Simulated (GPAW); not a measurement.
# Cu2HgGeS4 (I-42m): the Cu K absorption edge

What does one-electron theory with a core hole give for the Cu K edge of Cu2HgGeS4 (I-42m)?

Program: GPAW 26.7.0. Level of theory: X-ray absorption from dipole matrix elements to empty bands, plane-wave PAW LDA, without spin-orbit coupling. Results are calculated unless marked as measured.

## (1) Starting point

Symmetry: I-42m, No. 121, tetragonal system. The conventional cell has a = 5.487 Å, b = 5.487 Å, c = 10.542 Å, α = 90.00°, β = 90.00°, γ = 90.00°. Nearest to Hg lie 4 S at 2.50 Å. Ge has 4 S at 2.28 Å nearest. Nearest to Cu lie 4 S at 2.31 Å. Nearest to S lie 1 Ge at 2.28 Å and 2 Cu at 2.31 Å and 1 Hg at 2.50 Å. Farther neighbours and most contacts between anions are not listed.

As a file:

```
Hg Ge Cu S
1.0
    -2.74365    2.74365    5.27115
     2.74365   -2.74365    5.27115
     2.74365    2.74365   -5.27115
Hg Ge Cu S
1 1 2 4
Direct
  0.00000 0.00000 0.00000
  0.50000 0.50000 0.00000
  0.25000 0.75000 0.50000
  0.75000 0.25000 0.50000
  0.13580 0.60000 0.00000
  0.86420 0.86420 0.46420
  0.60000 0.13580 0.00000
  0.40000 0.40000 0.53580
```

## (2) Ground state of the crystal

A plain self-consistent run shows whether there is a gap, which decides the set-up of the core-hole run.

scf.py

```python
import numpy as np
from ase import Atoms
from ase.parallel import parprint, paropen
from gpaw import GPAW, PW, FermiDirac, Mixer, MixerDif, setup_paths
from gpaw.test import gen
setup_paths.insert(0, '.')
gen('Cu', name='nch1s', xcname='LDA', corehole=(1, 0, 0), write_xml=True)
from gpaw.mpi import world
world.barrier()

atoms = Atoms('HgGeCu2S4',
    cell=[[-2.74365, 2.74365, 5.27115],
     [2.74365, -2.74365, 5.27115],
     [2.74365, 2.74365, -5.27115]],
    scaled_positions=[[0, 0, 0],
     [0.5, 0.5, 0],
     [0.25, 0.75, 0.5],
     [0.75, 0.25, 0.5],
     [0.1358, 0.6, 0],
     [0.8642, 0.8642, 0.4642],
     [0.6, 0.1358, 0],
     [0.4, 0.4, 0.5358]],
    pbc=True)
atoms.calc = calc = GPAW(legacy_gpaw=True, mode=PW(430, force_complex_dtype=True), xc='LDA', setups={2: 'nch1s'},
    kpts={'size': (6, 6, 6), 'gamma': True}, occupations=FermiDirac(0.05),
    charge=0, mixer=Mixer(0.1, 5, 50), maxiter=150,
    convergence={'density': 0.0001, 'eigenstates': 1e-6}, txt='scf.txt')
energy = atoms.get_potential_energy() + calc.get_reference_energy()
ef = calc.get_fermi_level()
out = dict(energy=energy, fermi=ef, forces=atoms.get_forces().tolist())
parprint(f'all-electron energy {energy:.4f} eV, Fermi level {ef:.4f} eV')
ev = np.array([[calc.get_eigenvalues(k, s) for k in range(len(calc.get_ibz_k_points()))] for s in range(calc.get_number_of_spins())])
out['homo'], out['lumo'], out['counts'] = ev[ev < ef].max(), ev[ev > ef].min(), sorted(set((ev < ef).sum((0, 2)).tolist()))
out['filled'] = (ev[:, 0] < ef).sum(1).tolist()
import json
with paropen('out.json', 'w') as f:
    json.dump(out, f)
```

Run with:

```bash
OMP_NUM_THREADS=1 mpirun -n 4 gpaw python scf.py
```

Numbers of over 12 decimals in the logs are rounded to 6 here.

Log:

```text
Input parameters:
  convergence: {density: 0.0001,
                eigenstates: 1e-06}
  kpts: {gamma: True,
         size: (6, 6, 6)}
  maxiter: 150
  mixer: {backend: pulay,
          beta: 0.1,
          method: separate,
          nmaxold: 5,
          weight: 50}
  mode: {ecut: 430.0,
         force_complex_dtype: True,
         name: pw}
  occupations: {fixmagmom: False,
                name: fermi-dirac,
                width: 0.05}
  setups: {2: nch1s}

Initialize ...

[... PAW data sets ...]

Reference energy: -723083.308667  # eV

Spin-paired calculation

[... convergence settings ...]
Symmetries present (total): 4
  [... symmetry matrices ...]

216 k-points: 6 x 6 x 6 Monkhorst-Pack grid + [1/12,1/12,1/12]
36 k-points in the irreducible part of the Brillouin zone
       k-points in crystal coordinates                weights
   0:     0.00000000    0.00000000    0.00000000          1/216
   1:     0.16666667   -0.16666667    0.00000000          4/216
   2:     0.16666667   -0.16666667    0.16666667          4/216
   3:     0.16666667    0.00000000    0.00000000          8/216
   4:     0.16666667    0.16666667   -0.16666667          2/216
   5:     0.33333333   -0.33333333   -0.16666667          4/216
   6:     0.33333333   -0.33333333    0.00000000          4/216
   7:     0.33333333   -0.33333333    0.16666667          4/216
   8:     0.33333333   -0.33333333    0.33333333          4/216
   9:     0.33333333   -0.16666667   -0.16666667          8/216
          ...
  35:     0.50000000    0.50000000    0.50000000          1/216

Wave functions: Plane wave expansion
  Cutoff energy: 430.000 eV
  Number of coefficients (min, max): 3199, 3238
  Pulay-stress correction: 0.000000 eV/Ang^3 (de/decut=0.000000)
  Using FFTW library
  Wavefunction extrapolation:
    Improved wavefunction reuse through dual PAW basis

Occupation numbers: Fermi-Dirac:
  width: 0.0500  # eV

Eigensolver
   Davidson(niter=2)

Densities:
  Coarse grid: 32*32*32 grid
  Fine grid: 64*64*64 grid
  Total Charge: 0.000000

Density mixing:
  Method: separate
  Backend: pulay
  Linear mixing parameter: 0.1
  old densities: 5
  Width of damping distribution: 1.1
  Damping of long wavelength oscillations: 50

[... Hamiltonian set-up ...]
Number of atoms: 8
Number of atomic orbitals: 50
Number of bands in calculation: 45
Number of valence electrons: 68
Bands to converge: occupied

... initialized

Initializing position-dependent things.

Density initialized from atomic densities
Creating initial wave functions:
  45 bands from LCAO basis set

               S

           Ge
         S
             Cu
              S   Cu
                S

           Hg

Atomic positions and initial magnetic moments

Positions:
   0 Hg     0.000000    0.000000    0.000000    ( 0.0000,  0.0000,  0.0000)
   1 Ge     0.000000    0.000000    5.271150    ( 0.0000,  0.0000,  0.0000)
   2 Cu     2.743650    0.000000    2.635575    ( 0.0000,  0.0000,  0.0000)
   3 Cu     0.000000    2.743650    2.635575    ( 0.0000,  0.0000,  0.0000)
   4 S      1.273602   -1.273602    3.878512    ( 0.0000,  0.0000,  0.0000)
   5 S      1.273602    1.273602    6.663788    ( 0.0000,  0.0000,  0.0000)
   6 S     -1.273602    1.273602    3.878512    ( 0.0000,  0.0000,  0.0000)
   7 S      1.470048    1.470048    1.392638    ( 0.0000,  0.0000,  0.0000)

Unit cell:
           periodic     x           y           z      points  spacing
  1. axis:    yes   -2.743650    2.743650    5.271150    32     0.1521
  2. axis:    yes    2.743650   -2.743650    5.271150    32     0.1521
  3. axis:    yes    2.743650    2.743650   -5.271150    32     0.1213

  Lengths:   6.545247   6.545247   6.545247
  Angles:  130.434082 130.434082  72.713760

Effective grid spacing dv^(1/3) = 0.1692

iter:   1   -39.104853
iter:   2   -38.271931   -1.00  -1.26
iter:   3   -37.608502   -1.40  -1.31
iter:   4   -37.519190   -1.92  -1.43
iter:   5   -37.395457   -1.96  -1.57
iter:   6   -37.356282   -2.13  -1.89
iter:   7   -37.352081   -3.02  -2.40
iter:   8   -37.351097c  -3.47  -2.60
iter:   9   -37.348851c  -4.04  -2.94
iter:  10   -37.348855c  -5.05  -3.23
iter:  11   -37.349084c  -4.79  -3.27
iter:  12   -37.348908c  -5.07  -3.41
iter:  13   -37.348904c  -5.81  -3.67
iter:  14   -37.348906c  -6.22c -3.73
iter:  15   -37.348893c  -6.33c -3.78
iter:  16   -37.348893c  -7.10c -4.26c

Converged after 16 iterations.

Dipole moment: (0.000000, -0.000000, -0.000000) |e|*Ang

Energy contributions relative to reference atoms: (reference = -723083.308667)

Kinetic:        +38.935281
Potential:      -36.628310
External:        +0.000000
XC:             -37.734706
Entropy (-ST):   -0.001789
Local:           -1.920264
SIC:             +0.000000
--------------------------
Free energy:    -37.349788
Extrapolated:   -37.348893

Showing only first 2 kpts
 Kpt  Band  Eigenvalues  Occupancy
  0    32      5.33741    1.73451
  0    33      5.33741    1.73451
  0    34      5.35673    1.63232
  0    35      7.30967    0.00000

  1    32      4.93775    1.99990
  1    33      5.25640    1.94121
  1    34      6.31389    0.00000
  1    35      7.74923    0.00000

Fermi level: 5.43126

No gap
No difference between direct/indirect transitions

Forces in eV/Ang:
  0 Hg    0.00000    0.00000    0.00000
  1 Ge    0.00000    0.00000    0.00000
  2 Cu    0.00000    0.00000    0.00000
  3 Cu    0.00000    0.00000    0.00000
  4 S    -0.23221    0.23221   -0.47379
  5 S    -0.23221   -0.23221    0.47379
  6 S     0.23221   -0.23221   -0.47379
  7 S     0.23221    0.23221    0.47379
Scalar-relativistic atomic LDA calculation for Cu (Copper, Z=29)
Core hole in 1s state (1s occupation: 2.0)
600 radial gridpoints.
|------------------------------------------------|
|------------------------------------------------|
[... the atom generator's iteration count ...]

Energy contributions:
-------------------------
Kinetic:    +1675.285700
XC:           -64.895881
Potential:  -3262.312180
-------------------------
Total:      -1651.922361

state      eigenvalue         ekin         rmax
-----------------------------------------------
1s^2.0 :  -324.467727   418.664247        0.034
2s^2.0 :   -38.956231    78.634526        0.197
2p^6.0 :   -33.679353    76.825479        0.158
3s^2.0 :    -4.193271    17.288793        0.614
3p^6.0 :    -2.647366    15.189343        0.619
3d^10.0:    -0.195673     9.285239        0.600
4s^1.0 :    -0.178486     1.169252        2.257
4p^0.0 :    -0.028757     0.396770        3.504
-----------------------------------------------
(units: Bohr and Hartree)

Generating PAW setup
Kinetic energy of the core from tauc = 1596.294566
Cutoffs:
rc(s)=2.200
rc(p)=2.200
rc(d)=2.000
rc(vbar)=1.800
rc(comp)=2.000
rc(nct)=2.200

Kinetic energy of the core states: 1581.264061
Charge: 0.0
Core electrons: 18.0
Valence electrons: 11.0
Pseudo-core charge: 0.387458
Shape function alpha=2.500
Pseudo-electron charge 4.216968
state    eigenvalue         norm
--------------------------------
4s(1) :    -0.178486     1.057125
*s    :     0.821514
4p(0) :    -0.028757     1.001617
*p    :     0.971243
3d(10):    -0.195673     0.277238
*d    :     0.804327
--------------------------------

Diagonalizing with gridspacing h=0.050

state   all-electron     PAW
-------------------------------
4s:      -0.178486    -0.178572
4p:      -0.028757    -0.028678
3d:      -0.195673    -0.196155
*f:                    0.071609
-------------------------------
all-electron energy -723120.6576 eV, Fermi level 5.4313 eV
```

Run time: 29 s. Hardware: 4 MPI ranks of Intel Xeon Platinum 8488C (Sapphire Rapids), shared host; peak memory 0.27 GiB.

The mesh shows no gap, so the system is treated as a metal and the core electron is put at the Fermi level (neutral cell).

## (3) Cell without a hole, the energy reference

The photon energy needs a difference of total energies, so the cell and mesh of the coming hole run are first run without a hole.

This run holds the same structure in another cell (a 6.545 → 5.487 Å, b 6.545 → 5.487 Å, α 130.4 → 114.8°, β 130.4 → 114.8°, γ 72.7 → 90.0°).

Changes to scf.py since step 2:

```diff
@@ -11,5 +11,5 @@
 atoms = Atoms('HgGeCu2S4',
-    cell=[[-2.74365, 2.74365, 5.27115],
-     [2.74365, -2.74365, 5.27115],
-     [2.74365, 2.74365, -5.27115]],
+    cell=[[-5.4873, 0, 0],
+     [0, 5.4873, 0],
+     [2.74365, -2.74365, -5.27115]],
     scaled_positions=[[0, 0, 0],
@@ -18,9 +18,9 @@
      [0.75, 0.25, 0.5],
-     [0.1358, 0.6, 0],
-     [0.8642, 0.8642, 0.4642],
-     [0.6, 0.1358, 0],
-     [0.4, 0.4, 0.5358]],
+     [0.4, 0.4, 0.2642],
+     [0.1358, 0.6, 0.7358],
+     [0.8642, 0.8642, 0.2642],
+     [0.6, 0.1358, 0.7358]],
     pbc=True)
 atoms.calc = calc = GPAW(legacy_gpaw=True, mode=PW(430, force_complex_dtype=True), xc='LDA', setups={2: 'nch1s'},
-    kpts={'size': (6, 6, 6), 'gamma': True}, occupations=FermiDirac(0.05),
+    kpts={'size': (5, 5, 5), 'gamma': True}, occupations=FermiDirac(0.1),
     charge=0, mixer=Mixer(0.1, 5, 50), maxiter=150,
```

Log:

```text
Input parameters:
  convergence: {density: 0.0001,
                eigenstates: 1e-06}
  kpts: {gamma: True,
         size: (5, 5, 5)}
  maxiter: 150
  mixer: {backend: pulay,
          beta: 0.1,
          method: separate,
          nmaxold: 5,
          weight: 50}
  mode: {ecut: 430.0,
         force_complex_dtype: True,
         name: pw}
  occupations: {fixmagmom: False,
                name: fermi-dirac,
[...]
<dir> UserWarning: Initial realspace grid (27,27,32) inconsistent with symmetries.
  warnings.warn(
<dir> UserWarning: Initial realspace grid (27,27,32) inconsistent with symmetries.
  warnings.warn(
<dir> UserWarning: Using symmetrized grid: (32,32,32).

  warnings.warn('Using symmetrized grid: ({},{},{}).\n'.format(*N_c))
<dir> UserWarning: Using symmetrized grid: (32,32,32).

  warnings.warn('Using symmetrized grid: ({},{},{}).\n'.format(*N_c))
all-electron energy -723120.6575 eV, Fermi level 5.5658 eV
[key lines of the parts left out:]
Converged after 16 iterations.
Dipole moment: (0.000000, 0.000000, 0.000000) |e|*Ang
Free energy:    -37.353006
Fermi level: 5.56577
```

It took 20 s on 4 MPI ranks; peak memory 0.26 GiB.

Reference energy: -723120.657 eV with the cores included.

(Continued in part 2 of 3.)

[Banner, clock and machine lines of the logs are left out without a mark of their own.]

[Logs are printed without paths, hosts, clocks, repeated set-up lines and the standing remarks that a program may print on its own settings, such as how far it seeks lower states.]

[Hosts, paths, dates, database ids (printed as entryN), source tags and the programs' standing remarks are cut or masked in the printed files.]

[Lists of maxima count a maximum above −3 eV only where it reaches 4 % of the highest in the window and stands out from its surroundings by 2 % of it (1.5 % where it reaches 55 %); shoulders and weaker maxima are passed over, and of the rest the first, up to two pre-edge ones and the few strongest are named.]
